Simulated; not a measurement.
## H_i (bond centre, by F) in KAsF6 (R-3), charge 0

How does the lattice of KAsF6 (R-3) respond to H_i (bond centre, by F) at charge 0, and which states lie at the filling edge? The model is a cell of 64 host atoms with 1 H put in.

Calculated with an electronic-structure code; plane-wave PAW DFT, PBEsol and LDA; relaxation and single points of a defect supercell.

Most raw output is cut from this account.

## Step 1: Set-up

The cell holds 65 atoms: 8 K, 8 As, 48 F and 1 H. Cell: a = 9.871 Å, b = 9.871 Å, c = 9.871 Å, α = 98.2°, β = 98.2°, γ = 98.2°. It derives from KAsF6 (space group R-3). Nearest the centre at fractional (0.442, 0.431, 0.520): H65 at 0.00 Å, F14 at 0.86 Å, As58 at 0.89 Å, F23 at 1.94 Å, F32 at 1.96 Å, F37 at 1.96 Å, F43 at 1.99 Å, F52 at 2.64 Å.

The host's dielectric constants go in as inputs: (1.98, 1.98, 2.03) for the electrons alone, (8.00, 8.00, 5.61) with the ions, from a response run on this crystal (DFPT, PBEsol) at that run's own cell.

The cell's shortest repeat is 9.9 Å.

Spin is on, and the cell's moment is fixed at 1 μB.

## Step 2: Geometry, PBEsol

Each atom starts 0.05 Å or so off its site in a random direction. Forces are taken at one point at (¼, ¼, ¼). The electron count is odd, so at least one spin is unpaired; this run locks the moment at 1 μB.

The input, q0_M1.relax/input.yaml:

```yaml
crystal:
  lattice:
    - [7.45954646, 4.30677116, 4.82164647]
    - [-7.45954646, 4.30677116, 4.82164647]
    - [0.0, -8.61354232, 4.82164647]
  atoms:
    - { symbol: K, position: [0.25, 0.25, 0.25] }
    - { symbol: As, position: [0.0, 0.0, 0.0] }
    - { symbol: F, position: [0.13879414, 0.46220658, 0.11197573] }
    - { symbol: F, position: [0.11197573, 0.13879414, 0.46220658] }
    - { symbol: F, position: [0.03779342, 0.38802427, 0.36120586] }
    - { symbol: F, position: [0.38802427, 0.36120586, 0.03779342] }
    - { symbol: F, position: [0.36120586, 0.03779342, 0.38802427] }
    - { symbol: F, position: [0.46220658, 0.11197573, 0.13879414] }
    - { symbol: K, position: [0.25, 0.25, 0.75] }
    - { symbol: As, position: [0.0, 0.0, 0.5] }
    - { symbol: F, position: [0.13879414, 0.46220658, 0.61197573] }
    - { symbol: F, position: [0.11197573, 0.13879414, 0.96220658] }
    - { symbol: F, position: [0.03779342, 0.38802427, 0.86120586] }
    - { symbol: F, position: [0.38802427, 0.36120586, 0.53779342] }
    - { symbol: F, position: [0.36120586, 0.03779342, 0.88802427] }
    - { symbol: F, position: [0.46220658, 0.11197573, 0.63879414] }
    - { symbol: K, position: [0.25, 0.75, 0.25] }
    - { symbol: As, position: [0.0, 0.5, 0.0] }
    - { symbol: F, position: [0.13879414, 0.96220658, 0.11197573] }
    - { symbol: F, position: [0.11197573, 0.63879414, 0.46220658] }
    - { symbol: F, position: [0.03779342, 0.88802427, 0.36120586] }
    - { symbol: F, position: [0.38802427, 0.86120586, 0.03779342] }
    - { symbol: F, position: [0.36120586, 0.53779342, 0.38802427] }
    - { symbol: F, position: [0.46220658, 0.61197573, 0.13879414] }
    - { symbol: K, position: [0.25, 0.75, 0.75] }
    - { symbol: As, position: [0.0, 0.5, 0.5] }
    - { symbol: F, position: [0.13879414, 0.96220658, 0.61197573] }
    - { symbol: F, position: [0.11197573, 0.63879414, 0.96220658] }
    - { symbol: F, position: [0.03779342, 0.88802427, 0.86120586] }
    - { symbol: F, position: [0.38802427, 0.86120586, 0.53779342] }
    - { symbol: F, position: [0.36120586, 0.53779342, 0.88802427] }
    - { symbol: F, position: [0.46220658, 0.61197573, 0.63879414] }
    - { symbol: K, position: [0.75, 0.25, 0.25] }
    - { symbol: As, position: [0.5, 0.0, 0.0] }
    - { symbol: F, position: [0.63879414, 0.46220658, 0.11197573] }
    - { symbol: F, position: [0.61197573, 0.13879414, 0.46220658] }
    - { symbol: F, position: [0.53779342, 0.38802427, 0.36120586] }
    - { symbol: F, position: [0.88802427, 0.36120586, 0.03779342] }
    - { symbol: F, position: [0.86120586, 0.03779342, 0.38802427] }
    - { symbol: F, position: [0.96220658, 0.11197573, 0.13879414] }
    - { symbol: K, position: [0.75, 0.25, 0.75] }
    - { symbol: As, position: [0.5, 0.0, 0.5] }
    - { symbol: F, position: [0.63879414, 0.46220658, 0.61197573] }
    - { symbol: F, position: [0.61197573, 0.13879414, 0.96220658] }
    - { symbol: F, position: [0.53779342, 0.38802427, 0.86120586] }
    - { symbol: F, position: [0.88802427, 0.36120586, 0.53779342] }
    - { symbol: F, position: [0.86120586, 0.03779342, 0.88802427] }
    - { symbol: F, position: [0.96220658, 0.11197573, 0.63879414] }
    - { symbol: K, position: [0.75, 0.75, 0.25] }
    - { symbol: As, position: [0.5, 0.5, 0.0] }
    - { symbol: F, position: [0.63879414, 0.96220658, 0.11197573] }
    - { symbol: F, position: [0.61197573, 0.63879414, 0.46220658] }
    - { symbol: F, position: [0.53779342, 0.88802427, 0.36120586] }
    - { symbol: F, position: [0.88802427, 0.86120586, 0.03779342] }
    - { symbol: F, position: [0.86120586, 0.53779342, 0.38802427] }
    - { symbol: F, position: [0.96220658, 0.61197573, 0.13879414] }
    - { symbol: K, position: [0.75, 0.75, 0.75] }
    - { symbol: As, position: [0.5, 0.5, 0.5] }
    - { symbol: F, position: [0.63879414, 0.96220658, 0.61197573] }
    - { symbol: F, position: [0.61197573, 0.63879414, 0.96220658] }
    - { symbol: F, position: [0.53779342, 0.88802427, 0.86120586] }
    - { symbol: F, position: [0.88802427, 0.86120586, 0.53779342] }
    - { symbol: F, position: [0.86120586, 0.53779342, 0.88802427] }
    - { symbol: F, position: [0.96220658, 0.61197573, 0.63879414] }
    - { symbol: H, position: [0.442025, 0.430776, 0.519555] }
  host:
    repeats: [2, 2, 2]
    atoms:
      - { symbol: K, position: [0.5, 0.5, 0.5] }
      - { symbol: As, position: [0.0, 0.0, 0.0] }
      # ... 6 more atoms of the perfect host
basis:
  ecutwfc: 420
  xc_grid: 2
hamiltonian:
  xc: pbesol
kpoints:
  mp_grid: { grid: [1, 1, 1], shift: [0.25, 0.25, 0.25] }
magnetization:
  spin_polarized: true
  initial_magnetization: 1
  spin_locking: { lock_magnetization: hard }
scf:
  occupations: { method: fixed }
  max_iter: 100
output:
  forces: true
  charged_corrections:
    epsilon: [1.98, 1.98, 2.03]
    static_epsilon: [8.0, 8.0, 5.61]
    defect_position: [0.442025, 0.430776, 0.519555]
relax:
  f_tol: 0.02
  max_steps: 80
  random_displacement: { amplitude: 0.05, seed: 1427 }
checkpoint:
  write: "../q0_M1.relax.run"
  compress: false
  write_wavefunctions: true
  write_every: 100000
```

Run with:

```
dft run input.yaml --threads 4 --pin off --max-ram 7536MiB --backend cpu --events-out ev --progress --plain --runs-dir out
```

It took 17 min on 4 threads of Arm Neoverse N1, shared host; peak memory 3.4 GiB.

Step by step (22 of 23):

| step | energy less that of the first step (eV) | largest force component (eV/Å) |
| --- | --- | --- |
| 1 | 0.0000 | 46.3873 |
| 2 | -10.9773 | 18.8673 |
| 3 | -15.4363 | 6.2773 |
| 4 | -17.0058 | 2.5889 |
| 5 | -17.5713 | 1.9017 |
| 6 | -17.8020 | 0.6843 |
| 7 | -17.8587 | 0.5033 |
| 8 | -17.8745 | 1.0279 |
| 9 | -17.8958 | 0.3181 |
| 10 | -17.9438 | 0.4749 |
| 11 | -17.9840 | 1.1250 |
| 13 | -18.1517 | 0.9217 |
| 14 | -18.2185 | 0.4169 |
| 15 | -18.2464 | 0.2073 |
| 16 | -18.2825 | 0.1467 |
| 17 | -18.2934 | 0.2254 |
| 18 | -18.2968 | 0.3079 |
| 19 | -18.3006 | 0.0838 |
| 20 | -18.2725 | 0.4176 |
| 21 | -18.3020 | 0.0228 |
| 22 | -18.3024 | 0.0353 |
| 23 | -18.3025 | 0.0170 |

Relaxation step 20 was tried and not accepted.

The atoms that moved most (Å, from the sites as typed, ahead of the random displacement, the mean shift of all atoms taken out):

| atom | dx | dy | dz | length |
| --- | --- | --- | --- | --- |
| H65 | 0.531 | -1.801 | 0.756 | 2.024 |
| F14 | 0.104 | -0.827 | 0.386 | 0.919 |
| K9 | -0.124 | -0.384 | -0.223 | 0.461 |
| F32 | -0.085 | 0.287 | 0.222 | 0.373 |
| F52 | -0.026 | 0.329 | -0.152 | 0.364 |
| F43 | 0.027 | 0.251 | 0.160 | 0.299 |
| F7 | -0.147 | 0.032 | 0.211 | 0.259 |
| F45 | 0.001 | 0.237 | 0.095 | 0.255 |

The largest force component ends at 0.0170 eV/Å, within the tolerance of 0.02 eV/Å. The energy fell by 18.30 eV, counted from the randomly displaced start.

Neighbours of H65 at the end:

| atom | distance (Å) |
| --- | --- |
| F14 | 0.974 |
| F45 | 1.501 |
| F31 | 2.489 |
| F43 | 2.539 |
| F16 | 2.718 |
| As58 | 2.805 |
| F32 | 2.836 |
| K9 | 2.836 |
| As50 | 2.837 |

Among the bonds that opened: F14–As58 1.75 to 2.56 Å.

## Step 3: Levels and charges at this geometry

Defect states can disperse in a cell of this size, so the energy is taken again at a 2×2×2 shifted mesh, on the relaxed structure. This run also reports how far each state near the gap is spread, and the spin density at the nuclei.

The sampling is now a 2×2×2 shifted mesh.

The input, q0_M1.point/input.yaml:

```yaml
crystal:
  checkpoint: "../q0_M1.relax.run"
  host: checkpoint
basis:
  ecutwfc: 420
  xc_grid: 2
hamiltonian:
  xc: pbesol
kpoints:
  mp_grid: { grid: [2, 2, 2], shift: [0.5, 0.5, 0.5] }
magnetization:
  spin_polarized: true
  initial_magnetization: 1
  spin_locking: { lock_magnetization: hard }
scf:
  occupations: { method: fermi_dirac, width: 0.01 }
  max_iter: 100
output:
  forces: true
  eigenvalues: true
  charged_corrections:
    epsilon: [1.98, 1.98, 2.03]
    static_epsilon: [8.0, 8.0, 5.61]
    defect_position: [0.442025, 0.430776, 0.519555]
  eigenstates: { localisation: true }
  populations: true
  efg: {}
checkpoint:
  read: "../q0_M1.relax.run"
  write: "../q0_M1.point.run"
  compress: false
  write_wavefunctions: false
  write_every: 100000
```

Run time: 5.3 min. Hardware: 4 threads; peak memory 5.7 GiB; 19 min of CPU time.

Under PBEsol at a 2×2×2 shifted mesh the largest force component on this structure is 0.02 eV/Å.

From eigenstates.tsv, first k-point; energies on the run's zero. The participation number counts the atoms that a state is spread over, of 65; bands count from 0.

| spin | band | energy (eV) | occupation | participation | largest share on | share |
| --- | --- | --- | --- | --- | --- | --- |
| down | 258 | 0.382 | 1.00 | 23.0 | F22 | 0.08 |
| down | 259 | 0.388 | 1.00 | 18.8 | F52 | 0.11 |
| down | 260 | 0.411 | 1.00 | 14.3 | F55 | 0.12 |
| down | 261 | 0.447 | 1.00 | 16.8 | F32 | 0.14 |
| down | 262 | 0.499 | 1.00 | 17.0 | F32 | 0.12 |
| down | 263 | 0.783 | 1.00 | 4.6 | F43 | 0.26 |
| down | 264 | 4.523 | 0.00 | 5.4 | As58 | 0.33 |
| down | 265 | 6.152 | 0.00 | 11.8 | As50 | 0.21 |
| down | 266 | 6.355 | 0.00 | 28.8 | As10 | 0.09 |
| down | 267 | 6.535 | 0.00 | 16.1 | As18 | 0.17 |
| down | 268 | 6.573 | 0.00 | 24.6 | As2 | 0.09 |
| up | 259 | 0.367 | 1.00 | 20.8 | F59 | 0.09 |
| up | 260 | 0.387 | 1.00 | 22.6 | F16 | 0.08 |
| up | 261 | 0.418 | 1.00 | 12.6 | F20 | 0.13 |
| up | 262 | 0.474 | 1.00 | 17.1 | F16 | 0.11 |
| up | 263 | 0.662 | 1.00 | 5.0 | F32 | 0.25 |
| up | 264 | 3.758 | 1.00 | 5.3 | As58 | 0.33 |
| up | 265 | 6.148 | 0.00 | 11.8 | As50 | 0.21 |
| up | 266 | 6.354 | 0.00 | 28.8 | As10 | 0.09 |
| up | 267 | 6.534 | 0.00 | 16.1 | As18 | 0.17 |
| up | 268 | 6.572 | 0.00 | 24.6 | As2 | 0.09 |
| up | 269 | 6.635 | 0.00 | 27.8 | As2 | 0.09 |

Under PBEsol at the first k-point of a 2×2×2 shifted mesh, the highest filled state is spin up, spread over 5 of 65 atoms, and the lowest empty one, 0.77 eV above it, is spin down, spread over 5 of 65 atoms.

Löwdin populations of the atoms near the centre, and their excess over far atoms of the same element, which can also hold differences between inequivalent host sites (the log counts sites from 0):

| atom | distance from the centre (Å) | electrons | excess |
| --- | --- | --- | --- |
| As58 | 1.09 | 13.226 | 0.453 |
| F14 | 1.54 | 7.435 | -0.019 |
| H65 | 2.03 | 0.549 | - |
| F37 | 2.06 | 7.483 | 0.029 |
| F23 | 2.06 | 7.478 | 0.025 |
| F43 | 2.17 | 7.482 | 0.029 |
| F32 | 2.19 | 7.486 | 0.032 |
| F52 | 2.83 | 7.442 | -0.011 |

The largest moments in the atoms' spheres: As58 0.14, F23 0.13, F37 0.13, F43 0.12, F32 0.12, F52 0.02 μB.

Isotropic hyperfine couplings from the contact spin densities (Fermi contact term with core polarisation, no dipolar part), the largest:

| atom | isotope | distance from the centre (Å) | contact spin density (e/Å³) | A (MHz) |
| --- | --- | --- | --- | --- |
| As58 | 75As | 1.09 | 52.9 | 6019.3 |
| F23 | 19F | 2.06 | 0.735 | 458.5 |
| F37 | 19F | 2.06 | 0.721 | 449.5 |
| F32 | 19F | 2.19 | 0.622 | 387.8 |
| F43 | 19F | 2.17 | 0.615 | 383.7 |
| F14 | 19F | 1.54 | 0.438 | 273.2 |
| F52 | 19F | 2.83 | 0.166 | 103.5 |
| F61 | 19F | 5.16 | 0.0118 | 7.4 |
| F45 | 19F | 3.35 | 0.00941 | 5.9 |
| As50 | 75As | 4.57 | 0.0469 | 5.3 |

## Step 4: Single point on the relaxed structure, LDA

LDA on the same structure is run to see how far the result rests on the functional, though not on the errors that semilocal functionals share; the sampling changes too, to one point at (¼, ¼, ¼), so differences hold both changes.

The sampling is now one point at (¼, ¼, ¼).

The input, q0_M1.lda/input.yaml:

```yaml
crystal:
  checkpoint: "../q0_M1.relax.run"
  host: checkpoint
basis:
  ecutwfc: 420
  xc_grid: 2
hamiltonian:
  xc: lda
kpoints:
  mp_grid: { grid: [1, 1, 1], shift: [0.25, 0.25, 0.25] }
magnetization:
  spin_polarized: true
  initial_magnetization: 1
  spin_locking: { lock_magnetization: hard }
scf:
  occupations: { method: fermi_dirac, width: 0.01 }
  max_iter: 100
output:
  forces: true
  eigenvalues: true
  charged_corrections:
    epsilon: [1.98, 1.98, 2.03]
    static_epsilon: [8.0, 8.0, 5.61]
    defect_position: [0.442025, 0.430776, 0.519555]
checkpoint:
  write: "../q0_M1.lda.run"
  compress: false
  write_wavefunctions: false
  write_every: 100000
```

Wall time 99 s (4 threads); peak memory 3 GiB.

Under LDA at one point at (¼, ¼, ¼) the largest force component on this structure is 0.27 eV/Å, so it isn't at rest in these settings. Filled and empty levels lie 0.59 eV apart, against 0.77 eV under PBEsol at the same k-points.

The largest moments in the atoms' spheres: As58 0.14, F23 0.13, F37 0.13, F43 0.12, F32 0.12, F52 0.03 μB.

## Step 5: Outcome

```yaml
charge: 0
total_moment: 1.00 μB, locked in the input
energy_gained_in_the_first_finished_relaxation_of_this_state_as_set_up: 18.30 eV, from the start as set up
largest_displacement_from_the_places_given_at_the_start_pbesol: 2.02 Å
neighbours_of_h65_pbesol: F 0.97, F 1.50, F 2.49, F 2.54, F 2.72, As 2.80, F 2.84, K 2.84, As 2.84 Å
highest_filled_state_at_the_first_k_point: spin up, spread over 5 of 65 atoms
lowest_empty_state_at_the_first_k_point: 0.77 eV above it, spin down, spread over 5 of 65 atoms
largest_moment_in_an_atom_s_sphere: 0.14 μB on As58; 2 others come within a tenth of that
largest_contact_hyperfine_coupling: 6019 MHz (75As, As58)
largest_moment_in_an_atom_s_sphere: 0.14 μB on As58; 2 others come within a tenth of that
```

In words: At charge 0 the cell relaxes by 18.30 eV from its start (a figure that depends in part on that start) in its first finished relaxation; after the last one (PBEsol) atoms stand up to 2.02 Å from the places given at the start; at the first k-point the highest filled state is spread over 5 of 65 atoms and the lowest empty one lies 0.77 eV above it. The energy fell by 18.303 eV from the randomly displaced start; against the sites as typed, H65 ends farthest off, by 2.02 Å, once the mean shift is taken out. H65 ends 2.03 Å from where it was put, so the defect's name tells the start alone. What this leaves open: PBEsol makes the gap too small and tends to spread out bound carriers.

[Logs are printed without paths, hosts, clocks, repeated set-up lines and the standing remarks that a program may print on its own settings, such as how far it seeks lower states.]

[Hosts, paths, dates, database ids (printed as entryN), source tags and the programs' standing remarks are cut or masked in the printed files.]

[A defect's name tells the site on which it was built; relaxed atoms can leave that site.]

[For some hosts the program warned that the k-mesh of the response run may be too coarse for force constants and the static dielectric constant; such warnings are not shown here.]
